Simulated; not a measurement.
## AlH3 (Fd-3m): V_H, q = −1

Aim: the structure, spin and electronic states of V_H in AlH3 (Fd-3m) with charge −1. The model is a cell of 64 host atoms with 1 H taken out.

Program: an electronic-structure code. Level of theory: plane-wave PAW DFT, PBEsol; relaxation and single points of a defect supercell at fixed charge in a uniform background. Results are calculated unless marked as measured.

### 1. The starting structure

The cell holds 63 atoms: 16 Al and 47 H. Its edges and angles: a = 9.021 Å, b = 9.021 Å, c = 9.021 Å, α = 90.0°, β = 90.0°, γ = 90.0°. It derives from AlH3 (space group Fd-3m). Nearest the centre at fractional (0.500, 0.697, 0.500): Al6 at 1.72 Å, Al16 at 1.72 Å, H63 at 2.36 Å, H47 at 2.36 Å, H41 at 2.36 Å, H57 at 2.36 Å, H20 at 2.51 Å, H33 at 2.51 Å. The cell carries charge −1.

The host's dielectric constants go in as inputs: 3.61 for the electrons alone, 7.73 with the ions, from a response run on this crystal (DFPT, PBEsol) at that run's own cell.

The cell's shortest repeat is 9.0 Å.

### 2. Geometry, PBEsol

Each atom starts 0.05 Å or so off its site in a random direction: a symmetric start keeps its symmetry, and would miss off-centre moves and Jahn–Teller distortions. Forces are taken at one point at (¼, ¼, ¼). The cell holds 1 electron more than the neutral one, with a uniform background that keeps it neutral on the whole.

Input file qm1.relax/input.yaml:

```yaml
crystal:
  lattice:
    - [9.02102757, 0.0, 0.0]
    - [0.0, 9.02102757, 0.0]
    - [0.0, 0.0, 9.02102757]
  atoms:
    - { symbol: Al, position: [0.125, 0.375, 0.875] }
    - { symbol: Al, position: [0.125, 0.875, 0.375] }
    - { symbol: Al, position: [0.625, 0.375, 0.375] }
    - { symbol: Al, position: [0.625, 0.875, 0.875] }
    - { symbol: Al, position: [0.375, 0.125, 0.875] }
    - { symbol: Al, position: [0.375, 0.625, 0.375] }
    - { symbol: Al, position: [0.875, 0.125, 0.375] }
    - { symbol: Al, position: [0.875, 0.625, 0.875] }
    - { symbol: Al, position: [0.375, 0.375, 0.625] }
    - { symbol: Al, position: [0.375, 0.875, 0.125] }
    - { symbol: Al, position: [0.875, 0.375, 0.125] }
    - { symbol: Al, position: [0.875, 0.875, 0.625] }
    - { symbol: Al, position: [0.125, 0.125, 0.625] }
    - { symbol: Al, position: [0.125, 0.625, 0.125] }
    - { symbol: Al, position: [0.625, 0.125, 0.125] }
    - { symbol: Al, position: [0.625, 0.625, 0.625] }
    - { symbol: H, position: [0.0, 0.0, 0.30329928] }
    - { symbol: H, position: [0.0, 0.5, 0.80329928] }
    - { symbol: H, position: [0.5, 0.0, 0.80329928] }
    - { symbol: H, position: [0.5, 0.5, 0.30329928] }
    - { symbol: H, position: [0.0, 0.0, 0.69670072] }
    - { symbol: H, position: [0.0, 0.5, 0.19670072] }
    - { symbol: H, position: [0.5, 0.0, 0.19670072] }
    - { symbol: H, position: [0.5, 0.5, 0.69670072] }
    - { symbol: H, position: [0.0, 0.30329928, 0.0] }
    - { symbol: H, position: [0.0, 0.80329928, 0.5] }
    - { symbol: H, position: [0.5, 0.30329928, 0.5] }
    - { symbol: H, position: [0.5, 0.80329928, 0.0] }
    - { symbol: H, position: [0.0, 0.19670072, 0.5] }
    - { symbol: H, position: [0.0, 0.69670072, 0.0] }
    - { symbol: H, position: [0.5, 0.19670072, 0.0] }
    - { symbol: H, position: [0.30329928, 0.0, 0.0] }
    - { symbol: H, position: [0.30329928, 0.5, 0.5] }
    - { symbol: H, position: [0.80329928, 0.0, 0.5] }
    - { symbol: H, position: [0.80329928, 0.5, 0.0] }
    - { symbol: H, position: [0.19670072, 0.0, 0.5] }
    - { symbol: H, position: [0.19670072, 0.5, 0.0] }
    - { symbol: H, position: [0.69670072, 0.0, 0.0] }
    - { symbol: H, position: [0.69670072, 0.5, 0.5] }
    - { symbol: H, position: [0.25, 0.25, 0.94670072] }
    - { symbol: H, position: [0.25, 0.75, 0.44670072] }
    - { symbol: H, position: [0.75, 0.25, 0.44670072] }
    - { symbol: H, position: [0.75, 0.75, 0.94670072] }
    - { symbol: H, position: [0.25, 0.25, 0.55329928] }
    - { symbol: H, position: [0.25, 0.75, 0.05329928] }
    - { symbol: H, position: [0.75, 0.25, 0.05329928] }
    - { symbol: H, position: [0.75, 0.75, 0.55329928] }
    - { symbol: H, position: [0.25, 0.44670072, 0.75] }
    - { symbol: H, position: [0.25, 0.94670072, 0.25] }
    - { symbol: H, position: [0.75, 0.44670072, 0.25] }
    - { symbol: H, position: [0.75, 0.94670072, 0.75] }
    - { symbol: H, position: [0.25, 0.05329928, 0.75] }
    - { symbol: H, position: [0.25, 0.55329928, 0.25] }
    - { symbol: H, position: [0.75, 0.05329928, 0.25] }
    - { symbol: H, position: [0.75, 0.55329928, 0.75] }
    - { symbol: H, position: [0.44670072, 0.25, 0.75] }
    - { symbol: H, position: [0.44670072, 0.75, 0.25] }
    - { symbol: H, position: [0.94670072, 0.25, 0.25] }
    - { symbol: H, position: [0.94670072, 0.75, 0.75] }
    - { symbol: H, position: [0.05329928, 0.25, 0.75] }
    - { symbol: H, position: [0.05329928, 0.75, 0.25] }
    - { symbol: H, position: [0.55329928, 0.25, 0.25] }
    - { symbol: H, position: [0.55329928, 0.75, 0.75] }
  host:
    repeats: [1, 1, 1]
    atoms:
      - { symbol: Al, position: [0.125, 0.375, 0.875] }
      - { symbol: Al, position: [0.125, 0.875, 0.375] }
      # ... 62 more atoms of the perfect host
total_charge: -1
basis:
  ecutwfc: 420
  xc_grid: 2
hamiltonian:
  xc: pbesol
kpoints:
  mp_grid: { grid: [1, 1, 1], shift: [0.25, 0.25, 0.25] }
scf:
  occupations: { method: fixed }
  max_iter: 80
output:
  forces: true
  charged_corrections:
    epsilon: 3.61
    static_epsilon: 7.73
    defect_position: [0.5, 0.696701, 0.5]
relax:
  f_tol: 0.02
  max_steps: 80
  random_displacement: { amplitude: 0.05, seed: 2678 }
checkpoint:
  write: "../qm1.relax.run"
  compress: false
  write_wavefunctions: true
  write_every: 100000
```

On the command line:

```
> dft run input.yaml --threads 4 --pin off --max-ram 7536MiB --backend cpu --events-out ev --progress --plain --runs-dir out
```

Numbers of over 12 decimals in the logs are rounded to 6 here.

Output:

```text
[... repeated set-up lines and file paths are left out, and long positions are rounded to six places ...]
Engine: dft, aarch64-unknown-linux-gnu
Pseudopotentials: kind: paw
Pseudopotential: Al, paw, valence charge 3, recommended cutoff 420 eV (normal), Al.paw
Pseudopotential: H, paw, valence charge 1, recommended cutoff 420 eV (normal), H.paw
Functional definition: PBEsol
  exchange = pbesol_x
  correlation = pbesol_c
Crystal: 63 atoms, lattice volume = 734.122 Å³
Basis set: ecut = 420 eV, 14363 PW (Γ), exchange–correlation on 128×128×128 points (8 copies of the dense FFT grid, shifted against one another)
Bands: 111, of which v1, the nominal top of the filled ones, is band 48 counted from 1 (47 counted from 0)
Symmetry: 1 space group operations
k-points: 1
Non-local potential: Al, projectors of the file, l = 0: 2, l = 1: 2, l = 2: 1
Non-local potential: H, projectors of the file, l = 0: 2, l = 1: 1
PAW form: soft (Blöchl's): semilocal exchange-correlation on the pseudo side does not see the compensation charge
PAW frozen core: Al, regenerated for the run's functional, and the local potential with it (the file was generated under x = pbe(κ = 0.804, μ = 0.219515), c = pbe(β = 0.066725))
PAW one-centre angular grid: Al, 110 points (default); XC on 64 Gauss nodes
PAW one-centre angular grid: H, 110 points (default); XC on 64 Gauss nodes
Initial density: superposition of atomic densities (neutral atoms scaled as one to the charged cell's electrons: chi_scale 0, normalization atom), corrected by the library's trained network
Initial wavefunctions: pseudopotential atomic-orbital guess
Functional: x = pbesol(κ = 0.804, μ = 0.123457), c = pbesol(β = 0.046)
SCF iter   1: F=—  HF=-9124.613421 eV  |F-HF|=—  |Δ(HF+E_count)|=         —  Δρ=1.22e-2  dr2=2.80e0  ethr=1.77e-3  ⟨swp⟩=5.0  Hψ=379  notcnv=0  defer=60
preconditioner: auto → Resta (q_TF=auto, 1.944 Å⁻¹)  ε∞=2.6  [insulator: Δε(μ)=1.945 eV  Ē_g=10.668 eV  n_scr=80 (ndim 8)  ℏωp=13.4 eV  f_vac=0.152  ε∞_Penn≈2.6  vacuum switching on, ρ_ref=8.3e-3 e/Å³]
SCF iter   2: F=—  HF=-9123.861715 eV  |F-HF|=—  |Δ(HF+E_count)|=   7.52e-1  Δρ=5.35e-3  dr2=2.59e-1  ethr=1.77e-3  ⟨swp⟩=2.0  Hψ=128  notcnv=0  defer=56
SCF iter   3: F=—  HF=-9123.786211 eV  |F-HF|=—  |Δ(HF+E_count)|=   7.55e-2  Δρ=1.41e-3  dr2=2.01e-2  ethr=2.69e-4  ⟨swp⟩=2.0  Hψ=122  notcnv=0  defer=61
SCF iter   4: F=—  HF=-9123.785698 eV  |F-HF|=—  |Δ(HF+E_count)|=   5.13e-4  Δρ=2.91e-4  dr2=9.33e-4  ethr=2.10e-5  ⟨swp⟩=3.0  Hψ=106  notcnv=0  defer=61
SCF iter   5: F=—  HF=-9123.786590 eV  |F-HF|=—  |Δ(HF+E_count)|=   8.92e-4  Δρ=7.38e-5  dr2=1.23e-4  ethr=9.72e-7  ⟨swp⟩=2.0  Hψ=85  notcnv=0  defer=60
SCF iter   6: F=-9123.786640 eV  HF=-9123.786636 eV  |F-HF|=4.76e-6  |Δ(HF+E_count)|=   4.55e-5  Δρ=2.20e-5  dr2=7.63e-6  ethr=1.04e-8  ⟨swp⟩=3.0  Hψ=308  notcnv=0
SCF 1 converged in 6 iterations: F = -9123.786640 eV  dr2 = 7.63e-6
  greatest PAW one-centre occupation: 0.426 electrons in one spin orbital (limit 2), on the Al atom at site 15 (counted from 0), in its partial waves of l = 0
relax step   1: F+E_penalty+E_count = -9123.78664050 eV  Δ(F+E_penalty+E_count) = +0.000e0 eV  max|allowed force component| = 1.948e0 eV/Å  Δτ_max = 0.0000 Å  (6 SCF iters, dr2 threshold 1.00e-5 eV, accepted)
[... the SCF cycles and remarks between the steps are left out from here to the last step ...]
relax step   2: F+E_penalty+E_count = -9124.85843472 eV  Δ(F+E_penalty+E_count) = -1.072e0 eV  max|allowed force component| = 9.553e-1 eV/Å  Δτ_max = 0.1946 Å  (5 SCF iters, dr2 threshold 1.00e-4 eV, accepted)
relax step   3: F+E_penalty+E_count = -9125.04244514 eV  Δ(F+E_penalty+E_count) = -1.840e-1 eV  max|allowed force component| = 8.745e-1 eV/Å  Δτ_max = 0.1998 Å  (5 SCF iters, dr2 threshold 5.70e-5 eV, accepted)
relax step   4: F+E_penalty+E_count = -9125.14586833 eV  Δ(F+E_penalty+E_count) = -1.034e-1 eV  max|allowed force component| = 8.560e-2 eV/Å  Δτ_max = 0.0742 Å  (4 SCF iters, dr2 threshold 1.00e-4 eV, accepted)
relax step   5: F+E_penalty+E_count = -9125.14251703 eV  Δ(F+E_penalty+E_count) = +3.351e-3 eV  max|allowed force component| = 9.909e-2 eV/Å  Δτ_max = 0.0827 Å  (6 SCF iters, dr2 threshold 4.58e-7 eV, rejected (line search))
relax step   6: F+E_penalty+E_count = -9125.15341198 eV  Δ(F+E_penalty+E_count) = -7.544e-3 eV  max|allowed force component| = 2.607e-2 eV/Å  Δτ_max = 0.0414 Å  (6 SCF iters, accepted)
relax step   7: F+E_penalty+E_count = -9125.15379763 eV  Δ(F+E_penalty+E_count) = -3.856e-4 eV  max|allowed force component| = 2.470e-2 eV/Å  Δτ_max = 0.0203 Å  (5 SCF iters, accepted)
SCF iter   1: F=—  HF=-9125.154479 eV  |F-HF|=—  |Δ(HF+E_count)|=         —  Δρ=3.16e-4  dr2=9.05e-4  ethr=7.09e-6  ⟨swp⟩=4.0  Hψ=203  notcnv=0  defer=61
SCF iter   2: F=—  HF=-9125.154243 eV  |F-HF|=—  |Δ(HF+E_count)|=   2.36e-4  Δρ=1.43e-4  dr2=1.26e-4  ethr=9.42e-7  ⟨swp⟩=1.0  Hψ=119  notcnv=0  defer=56
SCF iter   3: F=—  HF=-9125.154214 eV  |F-HF|=—  |Δ(HF+E_count)|=   2.97e-5  Δρ=2.48e-5  dr2=3.42e-6  ethr=1.31e-7  ⟨swp⟩=2.0  Hψ=92  notcnv=0  defer=55
SCF iter   4: F=—  HF=-9125.154556 eV  |F-HF|=—  |Δ(HF+E_count)|=   3.42e-4  Δρ=2.90e-6  dr2=8.89e-8  ethr=1.04e-10  ⟨swp⟩=3.0  Hψ=312  notcnv=0
SCF iter   5: F=-9125.154556 eV  HF=-9125.154556 eV  |F-HF|=1.06e-8  |Δ(HF+E_count)|=   2.92e-8  Δρ=8.60e-7  dr2=8.93e-9  ethr=9.26e-11  ⟨swp⟩=2.0  Hψ=264  notcnv=0
SCF 8 converged in 5 iterations: F = -9125.154556 eV  dr2 = 8.93e-9
relax step   8: F+E_penalty+E_count = -9125.15455586 eV  Δ(F+E_penalty+E_count) = -7.582e-4 eV  max|allowed force component| = 2.991e-3 eV/Å  Δτ_max = 0.0075 Å  (5 SCF iters, accepted)
NSCF: frozen V_eff on 1 k-points
the band table was solved once a step of the walk had ended and its energy, with any forces and stress, was formed, with the checks that follow a solve (852 applications of the Hamiltonian). They found nothing against the state; [...]
SCF converged after 5 iterations
Free energy (F): -9125.154556 eV
Harris-Foulkes:  -9125.154556 eV  (|F-HF|=1.06e-8)
Internal energy: -9125.154556 eV  (E = F + TS)
E sigma→0 (E₀):  -9125.154556 eV
Fermi energy:    0.975719 eV
--- Per-component energies (eV) ---
  E_band       = -374.447411
  E_kinetic    = 1037.012137
  E_local      = -1572.710966  (includes V_loc(G=0)·N_el)
  E_nonlocal   = 227.240444
  E_hartree    = 519.682348
  E_xc         = -1053.428516
  E_vxc        = -1017.608995  (∫ρ·V_xc dr)
  E_paw        = -7299.205274  (= ΣΔE_a)
  E_vpaw       = -87.686304  (= ΣTr[D̂ρ^β])
  E_aug_tail   = -0.058470  (compensation charges beyond the density's cutoff)
  E_ewald      = -983.992484
  E_core_change = 0.306224  (= ΣΔE_core)
  E_smearing   = -0.000000  (= −TS)
  E_closure    = 0.000000  (closes the sum)
  E_deformation_potential = -7.411667  (in the stress; not in F)
  Σ components = -9125.154556   (vs F -9125.154556, Δ=0.00e0)
--- Forces (eV/Å), atoms counted from 1 ---
  atom   1  Al    -0.00035438     0.00087950     0.00002451
  atom   2  Al    -0.00005897    -0.00076746    -0.00157935
  [... 3 atoms left out ...]
  atom   6  Al    -0.00131343     0.00045210    -0.00084369
  [... 9 atoms left out ...]
  atom  16  Al    -0.00228775    -0.00011814    -0.00064585
  [... 3 atoms left out ...]
  atom  20  H      0.00056448     0.00008660    -0.00111718
  [... 3 atoms left out ...]
  atom  24  H      0.00077429     0.00179490     0.00014314
  [... 8 atoms left out ...]
  atom  33  H      0.00023031     0.00026601     0.00060867
  [... 5 atoms left out ...]
  atom  39  H     -0.00044740     0.00192640    -0.00040180
  [... 1 atom left out ...]
  atom  41  H     -0.00016674     0.00024938     0.00138627
  [... 5 atoms left out ...]
  atom  47  H     -0.00080923    -0.00069612    -0.00015854
  [... 9 atoms left out ...]
  atom  57  H      0.00093067     0.00081703    -0.00090427
  [... 5 atoms left out ...]
  atom  63  H     -0.00057189    -0.00130969    -0.00081767
  max |Σ_I F_I| component: 5.91e-5 eV/Å
--- Charged-cell corrections in eV (Makov–Payne, q = -1.000 e, ε = 7.730) ---
  F (periodic)     = -9125.154556  (uncorrected; the corrections below are reported, never added to it)
  E_corr1          = +0.292948  (monopole, q²α_M/2εL)
  F Makov-Payne    = -9124.861607  (F + E_corr1; no measured alignment; for a localised charge, not one spread in a band: unchecked)
  no potential alignment in this run, which stands beside a crystal: run the host's input off dft write-host-input, and read the two finished runs by dft place-levels (neither reads a slab, a wire or a sheet, whose cell leaves a vacuum)
--- Band table (eV) ---
  k-point 0: bands = ["-8.8833", "-8.4342", "-8.3571", "-8.1145", [... 103 left out ...] "9.4371", "9.4387", "9.6149", "9.7764"]
--- Relaxed structure (8 steps of the walk, 7 accepted, 0 SCFs on fresh bases) ---
  F+E_penalty+E_count = -9125.15455586 eV   max|allowed force component| = 2.991e-3 eV/Å
  atoms:
    - { symbol: Al, position: [0.124681, 0.375238, 0.874757] }
    - { symbol: Al, position: [0.128892, 0.874102, 0.376530] }
    [... 3 atoms left out ...]
    - { symbol: Al, position: [0.396184, 0.632672, 0.395450] }
    [... 9 atoms left out ...]
    - { symbol: Al, position: [0.604460, 0.631242, 0.603666] }
    [... 3 atoms left out ...]
    - { symbol: H, position: [0.497888, 0.492051, 0.296502] }
    [... 3 atoms left out ...]
    - { symbol: H, position: [0.502456, 0.490874, 0.703094] }
    [... 8 atoms left out ...]
    - { symbol: H, position: [0.297089, 0.492229, 0.497296] }
    [... 5 atoms left out ...]
    - { symbol: H, position: [0.703805, 0.490680, 0.501891] }
    [... 1 atom left out ...]
    - { symbol: H, position: [0.255806, 0.755790, 0.451767] }
    [... 5 atoms left out ...]
    - { symbol: H, position: [0.747180, 0.752477, 0.545846] }
    [... 9 atoms left out ...]
    - { symbol: H, position: [0.452549, 0.755602, 0.254933] }
    [... 5 atoms left out ...]
    - { symbol: H, position: [0.546676, 0.752652, 0.746258] }
```

Run time: 20 s. Hardware: 4 threads of Arm Neoverse V1, shared host; peak memory 0.77 GiB; 74 s of CPU time.

The steps of the relaxation:

```tsv
step	energy less that of the first step (eV)	largest force component (eV/Å)
1	0.0000	1.9476
2	-1.0718	0.9553
3	-1.2558	0.8745
4	-1.3592	0.0856
5	-1.3559	0.0991
6	-1.3668	0.0261
7	-1.3672	0.0247
8	-1.3679	0.0030
```

Relaxation step 5 was tried and not accepted.

The atoms that moved most (Å, from the sites as typed, ahead of the random displacement, the mean shift of all atoms taken out):

```tsv
atom	dx	dy	dz	length
Al6	0.192	0.071	0.192	0.281
Al16	-0.184	0.058	-0.185	0.267
H53	0.092	0.130	0.094	0.185
H55	-0.073	0.131	-0.073	0.167
H39	0.065	-0.082	0.025	0.108
H24	0.023	-0.080	0.065	0.106
H41	0.054	0.054	0.053	0.093
H57	0.054	0.052	0.052	0.091
```

The largest force component ends at 0.0030 eV/Å, within the tolerance of 0.02 eV/Å. The energy fell by 1.37 eV, counted from the randomly displaced start.

The atoms nearest to the centre after the run:

```tsv
atom	distance (Å)
Al6	1.449
Al16	1.453
H41	2.308
H57	2.314
H63	2.317
H47	2.323
H33	2.599
H20	2.604
H24	2.609
H39	2.614
```

(Continued in part 2 of 2.)

[Logs are printed without paths, hosts, clocks, repeated set-up lines and the standing remarks that a program may print on its own settings, such as how far it seeks lower states.]

[Hosts, paths, dates, database ids (printed as entryN), source tags and the programs' standing remarks are cut or masked in the printed files.]

[A defect's name tells the site on which it was built; relaxed atoms can leave that site.]

[For some hosts the program warned that the k-mesh of the response run may be too coarse for force constants and the static dielectric constant; such warnings are not shown here.]
